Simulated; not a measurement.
**Preparing GaBO3 (R-3c) as a host crystal**

Aim: the runs on the perfect crystal GaBO3 (R-3c) that a defect calculation needs first.

Program: an electronic-structure code. Level of theory: plane-wave PAW DFT, PBEsol; relaxation of the defect-free supercell from random displacements, a test of the host's stability. Results are calculated unless marked as measured.

### 1. The structure

The cell holds 80 atoms: 16 Ga, 16 B and 48 O. Cell: a = 10.832 Å, b = 10.832 Å, c = 10.832 Å, α = 50.1°, β = 50.1°, γ = 50.1°.

### 2. Defect free supercell relaxed from displaced atoms

The input displaces the atoms at random before the relaxation, so that it can leave a symmetric saddle if there is one.

File pristine.rattled/input.yaml:

```yaml
crystal:
  lattice:
    - [4.584904614, 2.6470959131, 9.4498453324]
    - [-4.584904614, 2.6470959131, 9.4498453324]
    - [0.0, -5.2941918261, 9.4498453324]
  atoms:
    - { symbol: Ga, position: [0.25, 0.25, 0.25] }
    - { symbol: Ga, position: [0.0, 0.0, 0.0] }
    - { symbol: B, position: [0.125, 0.125, 0.125] }
    - { symbol: B, position: [0.375, 0.375, 0.375] }
    - { symbol: O, position: [0.474461536, 0.275538464, 0.125] }
    - { symbol: O, position: [0.125, 0.474461536, 0.275538464] }
    - { symbol: O, position: [0.275538464, 0.125, 0.474461536] }
    - { symbol: O, position: [0.375, 0.025538464, 0.224461536] }
    - { symbol: O, position: [0.224461536, 0.375, 0.025538464] }
    - { symbol: O, position: [0.025538464, 0.224461536, 0.375] }
    - { symbol: Ga, position: [0.25, 0.25, 0.75] }
    - { symbol: Ga, position: [0.0, 0.0, 0.5] }
    - { symbol: B, position: [0.125, 0.125, 0.625] }
    - { symbol: B, position: [0.375, 0.375, 0.875] }
    - { symbol: O, position: [0.474461536, 0.275538464, 0.625] }
    - { symbol: O, position: [0.125, 0.474461536, 0.775538464] }
    - { symbol: O, position: [0.275538464, 0.125, 0.974461536] }
    - { symbol: O, position: [0.375, 0.025538464, 0.724461536] }
    - { symbol: O, position: [0.224461536, 0.375, 0.525538464] }
    - { symbol: O, position: [0.025538464, 0.224461536, 0.875] }
    - { symbol: Ga, position: [0.25, 0.75, 0.25] }
    - { symbol: Ga, position: [0.0, 0.5, 0.0] }
    - { symbol: B, position: [0.125, 0.625, 0.125] }
    - { symbol: B, position: [0.375, 0.875, 0.375] }
    - { symbol: O, position: [0.474461536, 0.775538464, 0.125] }
    - { symbol: O, position: [0.125, 0.974461536, 0.275538464] }
    - { symbol: O, position: [0.275538464, 0.625, 0.474461536] }
    - { symbol: O, position: [0.375, 0.525538464, 0.224461536] }
    - { symbol: O, position: [0.224461536, 0.875, 0.025538464] }
    - { symbol: O, position: [0.025538464, 0.724461536, 0.375] }
    - { symbol: Ga, position: [0.25, 0.75, 0.75] }
    - { symbol: Ga, position: [0.0, 0.5, 0.5] }
    - { symbol: B, position: [0.125, 0.625, 0.625] }
    - { symbol: B, position: [0.375, 0.875, 0.875] }
    - { symbol: O, position: [0.474461536, 0.775538464, 0.625] }
    - { symbol: O, position: [0.125, 0.974461536, 0.775538464] }
    - { symbol: O, position: [0.275538464, 0.625, 0.974461536] }
    - { symbol: O, position: [0.375, 0.525538464, 0.724461536] }
    - { symbol: O, position: [0.224461536, 0.875, 0.525538464] }
    - { symbol: O, position: [0.025538464, 0.724461536, 0.875] }
    - { symbol: Ga, position: [0.75, 0.25, 0.25] }
    - { symbol: Ga, position: [0.5, 0.0, 0.0] }
    - { symbol: B, position: [0.625, 0.125, 0.125] }
    - { symbol: B, position: [0.875, 0.375, 0.375] }
    - { symbol: O, position: [0.974461536, 0.275538464, 0.125] }
    - { symbol: O, position: [0.625, 0.474461536, 0.275538464] }
    - { symbol: O, position: [0.775538464, 0.125, 0.474461536] }
    - { symbol: O, position: [0.875, 0.025538464, 0.224461536] }
    - { symbol: O, position: [0.724461536, 0.375, 0.025538464] }
    - { symbol: O, position: [0.525538464, 0.224461536, 0.375] }
    - { symbol: Ga, position: [0.75, 0.25, 0.75] }
    - { symbol: Ga, position: [0.5, 0.0, 0.5] }
    - { symbol: B, position: [0.625, 0.125, 0.625] }
    - { symbol: B, position: [0.875, 0.375, 0.875] }
    - { symbol: O, position: [0.974461536, 0.275538464, 0.625] }
    - { symbol: O, position: [0.625, 0.474461536, 0.775538464] }
    - { symbol: O, position: [0.775538464, 0.125, 0.974461536] }
    - { symbol: O, position: [0.875, 0.025538464, 0.724461536] }
    - { symbol: O, position: [0.724461536, 0.375, 0.525538464] }
    - { symbol: O, position: [0.525538464, 0.224461536, 0.875] }
    - { symbol: Ga, position: [0.75, 0.75, 0.25] }
    - { symbol: Ga, position: [0.5, 0.5, 0.0] }
    - { symbol: B, position: [0.625, 0.625, 0.125] }
    - { symbol: B, position: [0.875, 0.875, 0.375] }
    - { symbol: O, position: [0.974461536, 0.775538464, 0.125] }
    - { symbol: O, position: [0.625, 0.974461536, 0.275538464] }
    - { symbol: O, position: [0.775538464, 0.625, 0.474461536] }
    - { symbol: O, position: [0.875, 0.525538464, 0.224461536] }
    - { symbol: O, position: [0.724461536, 0.875, 0.025538464] }
    - { symbol: O, position: [0.525538464, 0.724461536, 0.375] }
    - { symbol: Ga, position: [0.75, 0.75, 0.75] }
    - { symbol: Ga, position: [0.5, 0.5, 0.5] }
    - { symbol: B, position: [0.625, 0.625, 0.625] }
    - { symbol: B, position: [0.875, 0.875, 0.875] }
    - { symbol: O, position: [0.974461536, 0.775538464, 0.625] }
    - { symbol: O, position: [0.625, 0.974461536, 0.775538464] }
    - { symbol: O, position: [0.775538464, 0.625, 0.974461536] }
    - { symbol: O, position: [0.875, 0.525538464, 0.724461536] }
    - { symbol: O, position: [0.724461536, 0.875, 0.525538464] }
    - { symbol: O, position: [0.525538464, 0.724461536, 0.875] }
basis:
  ecutwfc: 420
  xc_grid: 2
hamiltonian:
  xc: pbesol
kpoints:
  mp_grid: { grid: [1, 1, 1] }
scf:
  occupations: { method: fermi_dirac, width: 0.01 }
  max_iter: 80
output:
  forces: true
relax:
  f_tol: 0.01
  max_steps: 120
  random_displacement: { amplitude: 0.08, seed: 3189 }
checkpoint:
  write: "../pristine.rattled.run"
  compress: false
  write_wavefunctions: false
  write_every: 100000
```

Run with:

```console
$ dft run input.yaml --threads 4 --pin off --max-ram 7536MiB --backend cpu --events-out ev --progress --plain --runs-dir out
```

Numbers of over 12 decimals in the logs are rounded to 6 here.

What it wrote:

```text
[... repeated set-up lines and file paths are left out, and long positions are rounded to six places ...]
Engine: dft, aarch64-unknown-linux-gnu
Pseudopotentials: kind: paw
Pseudopotential: Ga, paw, valence charge 13, recommended cutoff 420 eV (normal), Ga.paw
Pseudopotential: B, paw, valence charge 3, recommended cutoff 420 eV (normal), B.paw
Pseudopotential: O, paw, valence charge 6, recommended cutoff 420 eV (normal), O.paw
Functional definition: PBEsol
  exchange = pbesol_x
  correlation = pbesol_c
Crystal: 80 atoms, lattice volume = 688.139 Å³
Basis set: ecut = 420 eV, 13447 PW (Γ), exchange–correlation on 150×150×150 points (8 copies of the dense FFT grid, shifted against one another)
Bands: 352, of which v1, the nominal top of the filled ones, is band 272 counted from 1 (271 counted from 0)
Symmetry: 1 space group operations
k-points: 1
Non-local potential: Ga, projectors of the file, l = 0: 2, l = 1: 2, l = 2: 3, l = 3: 1
Non-local potential: B, projectors of the file, l = 0: 2, l = 1: 2, l = 2: 1
Non-local potential: O, projectors of the file, l = 0: 2, l = 1: 2, l = 2: 1
PAW form: soft (Blöchl's): semilocal exchange-correlation on the pseudo side does not see the compensation charge
PAW frozen core: Ga, regenerated for the run's functional, and the local potential with it (the file was generated under x = pbe(κ = 0.804, μ = 0.219515), c = pbe(β = 0.066725))
PAW frozen core: B, regenerated for the run's functional, and the local potential with it (the file was generated under x = pbe(κ = 0.804, μ = 0.219515), c = pbe(β = 0.066725))
PAW frozen core: O, regenerated for the run's functional, and the local potential with it (the file was generated under x = pbe(κ = 0.804, μ = 0.219515), c = pbe(β = 0.066725))
PAW one-centre angular grid: Ga, 590 points (default); XC on 64 Gauss nodes
PAW one-centre angular grid: B, 110 points (default); XC on 64 Gauss nodes
PAW one-centre angular grid: O, 110 points (default); XC on 64 Gauss nodes
Initial density: superposition of atomic densities (neutral atoms: chi_scale 0, normalization atom), corrected by the library's trained network
Initial wavefunctions: pseudopotential atomic-orbital guess
Functional: x = pbesol(κ = 0.804, μ = 0.123457), c = pbesol(β = 0.046)
SCF iter   1: F=—  HF=-89301.347244 eV  |F-HF|=—  |Δ(HF+E_count)|=         —  Δρ=1.46e-2  dr2=1.06e0  ethr=1.77e-3  ⟨swp⟩=6.0  Hψ=1366  notcnv=0  defer=23
preconditioner: auto → Resta (q_TF=auto, 2.623 Å⁻¹)  ε∞=4.3  [insulator: Δε(μ)=3.563 eV  Ē_g=18.068 eV  σ=0.010 eV  W_gap=1.00  n_scr=210 (ndim 8)  ℏωp=33.0 eV  f_vac=0.000  D(μ)=0.00/eV (n_scr^D=0)  ε∞_Penn≈4.3]
SCF iter   2: F=—  HF=-89301.038618 eV  |F-HF|=—  |Δ(HF+E_count)|=   3.09e-1  Δρ=2.27e-3  dr2=3.06e-2  ethr=1.96e-4  ⟨swp⟩=2.0  Hψ=543  notcnv=0  defer=72
SCF iter   3: F=—  HF=-89301.037138 eV  |F-HF|=—  |Δ(HF+E_count)|=   1.48e-3  Δρ=1.11e-3  dr2=6.97e-3  ethr=5.62e-6  ⟨swp⟩=3.0  Hψ=560  notcnv=0  defer=72
SCF iter   4: F=—  HF=-89301.037674 eV  |F-HF|=—  |Δ(HF+E_count)|=   5.36e-4  Δρ=3.60e-4  dr2=6.05e-4  ethr=1.28e-6  ⟨swp⟩=2.0  Hψ=512  notcnv=0  defer=72
SCF iter   5: F=—  HF=-89301.038462 eV  |F-HF|=—  |Δ(HF+E_count)|=   7.87e-4  Δρ=1.17e-4  dr2=6.38e-5  ethr=1.11e-7  ⟨swp⟩=2.0  Hψ=508  notcnv=0  defer=72
SCF iter   6: F=—  HF=-89301.038501 eV  |F-HF|=—  |Δ(HF+E_count)|=   3.99e-5  Δρ=2.92e-5  dr2=4.12e-6  ethr=1.17e-8  ⟨swp⟩=2.0  Hψ=552  notcnv=0  defer=72
SCF iter   7: F=-89301.038502 eV  HF=-89301.038502 eV  |F-HF|=5.65e-7  |Δ(HF+E_count)|=   7.64e-7  Δρ=1.32e-5  dr2=7.87e-7  ethr=4.60e-10  ⟨swp⟩=4.0  Hψ=1031  notcnv=0
SCF 1 converged in 7 iterations: F = -89301.038502 eV  dr2 = 7.87e-7
  greatest PAW one-centre occupation: 0.998 electrons in one spin orbital (limit 2), on the Ga atom at site 30 (counted from 0), in its partial waves of l = 2
relax step   1: F+E_penalty+E_count = -89301.03850160 eV  Δ(F+E_penalty+E_count) = +0.000e0 eV  max|allowed force component| = 5.029e0 eV/Å  Δτ_max = 0.0000 Å  (7 SCF iters, dr2 threshold 2.50e-6 eV, accepted)
[... the SCF cycles and remarks between the steps are left out from here to the last step ...]
relax step   2: F+E_penalty+E_count = -89304.85190640 eV  Δ(F+E_penalty+E_count) = -3.813e0 eV  max|allowed force component| = 2.774e0 eV/Å  Δτ_max = 0.1104 Å  (6 SCF iters, dr2 threshold 1.00e-4 eV, accepted)
relax step   3: F+E_penalty+E_count = -89306.64608438 eV  Δ(F+E_penalty+E_count) = -1.794e0 eV  max|allowed force component| = 6.346e-2 eV/Å  Δτ_max = 0.0798 Å  (6 SCF iters, dr2 threshold 1.00e-4 eV, accepted)
relax step   4: F+E_penalty+E_count = -89306.64884039 eV  Δ(F+E_penalty+E_count) = -2.756e-3 eV  max|allowed force component| = 1.680e-3 eV/Å  Δτ_max = 0.0064 Å  (6 SCF iters, dr2 threshold 2.52e-7 eV, accepted)
iter 1 solved again at ethr=1.92e-11 eV; its pass at ethr=3.10e-3 eV (dr2=1.04e-7 eV) is discarded
SCF iter   1: F=—  HF=-89306.648840 eV  |F-HF|=—  |Δ(HF+E_count)|=         —  Δρ=4.18e-6  dr2=1.04e-7  ethr=1.92e-11  ⟨swp⟩=1.0  Hψ=827  notcnv=0  defer=71
SCF iter   2: F=-89306.648840 eV  HF=-89306.648840 eV  |F-HF|=2.33e-10  |Δ(HF+E_count)|=   2.04e-8  Δρ=1.95e-6  dr2=3.00e-8  ethr=1.84e-11  ⟨swp⟩=2.0  Hψ=1089  notcnv=0
SCF 5 converged in 2 iterations: F = -89306.648840 eV  dr2 = 3.00e-8
relax step   5: F+E_penalty+E_count = -89306.64884043 eV  Δ(F+E_penalty+E_count) = -3.935e-8 eV  max|allowed force component| = 1.688e-3 eV/Å  Δτ_max = 0.0000 Å  (2 SCF iters, accepted)
SCF converged after 2 iterations
Free energy (F): -89306.648840 eV
Harris-Foulkes:  -89306.648840 eV  (|F-HF|=2.33e-10)
Internal energy: -89306.648840 eV  (E = F + TS)
E sigma→0 (E₀):  -89306.648840 eV
Fermi energy:    9.708775 eV
--- Per-component energies (eV) ---
  E_band       = -566.602497
  E_kinetic    = 11108.417120
  E_local      = -44239.633040  (includes V_loc(G=0)·N_el)
  E_nonlocal   = 9492.629757
  E_hartree    = 18870.003666
  E_xc         = -5060.921751
  E_vxc        = -5978.820803  (∫ρ·V_xc dr)
  E_paw        = -39929.730403  (= ΣΔE_a)
  E_vpaw       = -8689.323713  (= ΣTr[D̂ρ^β])
  E_aug_tail   = 0.118939  (compensation charges beyond the density's cutoff)
  E_ewald      = -39563.269969
  E_core_change = 15.736840  (= ΣΔE_core)
  E_smearing   = -0.000000  (= −TS)
  E_closure    = 0.000000  (closes the sum)
  Σ components = -89306.648840   (vs F -89306.648840, Δ=0.00e0)
--- Forces (eV/Å), atoms counted from 1 ---
  atom   1  Ga     0.00019920     0.00002227     0.00016732
  atom   2  Ga    -0.00016441     0.00059585    -0.00000227
  atom   3  B      0.00065418    -0.00040847     0.00091588
  atom   4  B     -0.00057746    -0.00022398    -0.00015022
  atom   5  O     -0.00037302    -0.00019409    -0.00119679
  atom   6  O      0.00016317    -0.00080906    -0.00089137
  atom   7  O     -0.00047637    -0.00004444    -0.00047840
  atom   8  O      0.00001818    -0.00015276    -0.00004148
  atom   9  O     -0.00120114    -0.00118121    -0.00019352
  atom  10  O     -0.00017816    -0.00064493     0.00004487
  atom  11  Ga    -0.00011501     0.00104267     0.00031807
  atom  12  Ga     0.00062545     0.00105741     0.00026576
  atom  13  B     -0.00025928    -0.00060571    -0.00074747
  atom  14  B      0.00054113     0.00127201     0.00069008
  atom  15  O     -0.00009051     0.00057196    -0.00000435
  atom  16  O      0.00020106    -0.00002246     0.00016878
  atom  17  O      0.00009824     0.00040748    -0.00044890
  atom  18  O     -0.00050524     0.00018855    -0.00046116
  atom  19  O     -0.00014543    -0.00028275    -0.00018623
  atom  20  O      0.00154393    -0.00030498     0.00046603
  atom  21  Ga    -0.00031963    -0.00046645     0.00007513
  atom  22  Ga    -0.00012611     0.00006759     0.00040050
  atom  23  B      0.00038317    -0.00021197    -0.00065384
  atom  24  B     -0.00046230    -0.00028304     0.00041766
  atom  25  O     -0.00062544    -0.00011501    -0.00011280
  atom  26  O     -0.00013772     0.00026719     0.00038593
  atom  27  O      0.00042879     0.00061125    -0.00007627
  atom  28  O     -0.00071696     0.00070054    -0.00035102
  atom  29  O     -0.00055486    -0.00109865     0.00002040
  atom  30  O      0.00074244    -0.00034053     0.00029720
  atom  31  Ga    -0.00049241     0.00044553    -0.00014115
  atom  32  Ga     0.00061205    -0.00014389    -0.00054344
  atom  33  B     -0.00100199    -0.00001634     0.00039783
  atom  34  B      0.00001446     0.00094041    -0.00049562
  atom  35  O     -0.00070813     0.00010067     0.00047539
  atom  36  O      0.00002566     0.00023266    -0.00004387
  atom  37  O      0.00028969    -0.00033934     0.00040825
  atom  38  O      0.00021965    -0.00050490    -0.00043567
  atom  39  O      0.00036081     0.00005651    -0.00079815
  atom  40  O      0.00058813    -0.00000683    -0.00017291
[...]
atom  69  O      0.00017456     0.00001120     0.00011523
  atom  70  O      0.00077465     0.00017571     0.00016697
  atom  71  Ga     0.00067898     0.00017951     0.00105959
  atom  72  Ga     0.00020195     0.00020382     0.00129836
  atom  73  B      0.00011514    -0.00003296    -0.00069509
  atom  74  B      0.00048611    -0.00032283     0.00028208
  atom  75  O      0.00059957     0.00010154    -0.00038011
  atom  76  O      0.00110711    -0.00022540    -0.00017342
  atom  77  O      0.00022808    -0.00026345    -0.00071262
  atom  78  O      0.00029079     0.00010461    -0.00010282
  atom  79  O     -0.00039568    -0.00068692    -0.00052148
  atom  80  O      0.00040289    -0.00080240     0.00028930
  max |Σ_I F_I| component: 2.03e-5 eV/Å
--- Relaxed structure (5 steps of the walk, 5 accepted, 0 SCFs on fresh bases) ---
  F+E_penalty+E_count = -89306.64884043 eV   max|allowed force component| = 1.688e-3 eV/Å
  atoms:
    - { symbol: Ga, position: [0.250571, 0.249718, 0.249309] }
    - { symbol: Ga, position: [0.000567, -0.000297, -0.000680] }
    - { symbol: B, position: [0.125540, 0.124718, 0.124324] }
    - { symbol: B, position: [0.375569, 0.374712, 0.374319] }
    - { symbol: O, position: [0.474957, 0.275335, 0.124316] }
    - { symbol: O, position: [0.125594, 0.474091, 0.274930] }
    - { symbol: O, position: [0.276218, 0.124711, 0.473682] }
    - { symbol: O, position: [0.375564, 0.025345, 0.223685] }
    - { symbol: O, position: [0.224948, 0.374713, 0.024932] }
    - { symbol: O, position: [0.026200, 0.224092, 0.374295] }
    - { symbol: Ga, position: [0.250554, 0.249703, 0.749332] }
    - { symbol: Ga, position: [0.000551, -0.000285, 0.499326] }
    - { symbol: B, position: [0.125591, 0.124712, 0.624306] }
    - { symbol: B, position: [0.375566, 0.374714, 0.874306] }
    - { symbol: O, position: [0.474926, 0.275344, 0.624324] }
    - { symbol: O, position: [0.125552, 0.474088, 0.774947] }
    - { symbol: O, position: [0.276170, 0.124721, 0.973703] }
    - { symbol: O, position: [0.375578, 0.025335, 0.723692] }
    - { symbol: O, position: [0.224943, 0.374717, 0.524943] }
    - { symbol: O, position: [0.026182, 0.224091, 0.874304] }
    - { symbol: Ga, position: [0.250568, 0.749712, 0.249312] }
    - { symbol: Ga, position: [0.000561, 0.499715, -0.000686] }
    - { symbol: B, position: [0.125580, 0.624718, 0.124308] }
    - { symbol: B, position: [0.375559, 0.874719, 0.374313] }
    - { symbol: O, position: [0.474931, 0.775347, 0.124308] }
    - { symbol: O, position: [0.125547, 0.974089, 0.274948] }
    - { symbol: O, position: [0.276175, 0.624723, 0.473696] }
    - { symbol: O, position: [0.375579, 0.525334, 0.223692] }
    - { symbol: O, position: [0.224946, 0.874713, 0.024938] }
    - { symbol: O, position: [0.026195, 0.724090, 0.374312] }
    - { symbol: Ga, position: [0.250572, 0.749709, 0.749312] }
    - { symbol: Ga, position: [0.000574, 0.499719, 0.499310] }
    - { symbol: B, position: [0.125553, 0.624714, 0.624322] }
    - { symbol: B, position: [0.375569, 0.874712, 0.874317] }
    - { symbol: O, position: [0.474956, 0.775332, 0.624303] }
    - { symbol: O, position: [0.125582, 0.974087, 0.774935] }
    - { symbol: O, position: [0.276201, 0.624717, 0.973676] }
    - { symbol: O, position: [0.375567, 0.525344, 0.723681] }
    - { symbol: O, position: [0.224934, 0.874733, 0.524941] }
    - { symbol: O, position: [0.026187, 0.724091, 0.874320] }
    - { symbol: Ga, position: [0.750553, 0.249709, 0.249316] }
    - { symbol: Ga, position: [0.500553, -0.000285, -0.000679] }
    - { symbol: B, position: [0.625578, 0.124705, 0.124311] }
    - { symbol: B, position: [0.875569, 0.374712, 0.374304] }
    - { symbol: O, position: [0.974915, 0.275345, 0.124322] }
    - { symbol: O, position: [0.625558, 0.474098, 0.274931] }
    - { symbol: O, position: [0.776180, 0.124732, 0.473694] }
    - { symbol: O, position: [0.875562, 0.025337, 0.223695] }
    - { symbol: O, position: [0.724939, 0.374710, 0.024933] }
    - { symbol: O, position: [0.526189, 0.224085, 0.374325] }
    - { symbol: Ga, position: [0.750581, 0.249704, 0.749305] }
    - { symbol: Ga, position: [0.500580, -0.000298, 0.499315] }
    - { symbol: B, position: [0.625560, 0.124725, 0.624317] }
    - { symbol: B, position: [0.875561, 0.374714, 0.874306] }
    - { symbol: O, position: [0.974965, 0.275336, 0.624290] }
    - { symbol: O, position: [0.625578, 0.474084, 0.774926] }
    - { symbol: O, position: [0.776202, 0.124704, 0.973685] }
    - { symbol: O, position: [0.875572, 0.025337, 0.723692] }
    - { symbol: O, position: [0.724943, 0.374718, 0.524925] }
    - { symbol: O, position: [0.526194, 0.224090, 0.874305] }
    - { symbol: Ga, position: [0.750562, 0.749711, 0.249315] }
    - { symbol: Ga, position: [0.500573, 0.499707, -0.000692] }
    - { symbol: B, position: [0.625554, 0.624724, 0.124307] }
    - { symbol: B, position: [0.875571, 0.874710, 0.374323] }
    - { symbol: O, position: [0.974950, 0.775333, 0.124320] }
    - { symbol: O, position: [0.625576, 0.974083, 0.274938] }
    - { symbol: O, position: [0.776208, 0.624719, 0.473676] }
    - { symbol: O, position: [0.875566, 0.525347, 0.223683] }
    - { symbol: O, position: [0.724933, 0.874719, 0.024942] }
    - { symbol: O, position: [0.526180, 0.724092, 0.374312] }
    - { symbol: Ga, position: [0.750549, 0.749722, 0.749319] }
    - { symbol: Ga, position: [0.500554, 0.499713, 0.499309] }
    - { symbol: B, position: [0.625583, 0.624711, 0.624304] }
    - { symbol: B, position: [0.875561, 0.874714, 0.874319] }
    - { symbol: O, position: [0.974927, 0.775344, 0.624328] }
    - { symbol: O, position: [0.625552, 0.974103, 0.774944] }
    - { symbol: O, position: [0.776182, 0.624732, 0.973685] }
    - { symbol: O, position: [0.875559, 0.525345, 0.723686] }
    - { symbol: O, position: [0.724947, 0.874719, 0.524944] }
    - { symbol: O, position: [0.526194, 0.724087, 0.874304] }
```

Run time: 60 s. Hardware: 4 threads of Arm Neoverse N1, shared host; peak memory 1.1 GiB; 3 min of CPU time.

The steps of the relaxation:

```tsv
step	energy less that of the first step (eV)	largest force component (eV/Å)
1	0.0000	5.0289
2	-3.8134	2.7742
3	-5.6076	0.0635
4	-5.6103	0.0017
5	-5.6103	0.0017
```

The relaxation ends 70 meV an atom lower than the displaced start, with a largest force component of 0.0017 eV/Å.

### 3. Outcome

* symmetric supercell less the displaced and relaxed one: 0.000 eV

**Reading.** The energy fell by 5.610 eV from the randomly displaced start; the atoms end within 0.005 Å of the sites as typed, once the mean shift is taken out. The displaced cell ends within 0.01 eV of the symmetric one, so no lower structure shows in this supercell. All at zero temperature.

[Logs are printed without paths, hosts, clocks, repeated set-up lines and the standing remarks that a program may print on its own settings, such as how far it seeks lower states.]

[Hosts, paths, dates, database ids (printed as entryN), source tags and the programs' standing remarks are cut or masked in the printed files.]

[Runs of the host that timed out are not shown.]

[For some hosts the program warned that the k-mesh of the response run may be too coarse for force constants and the static dielectric constant; such warnings are not always shown.]
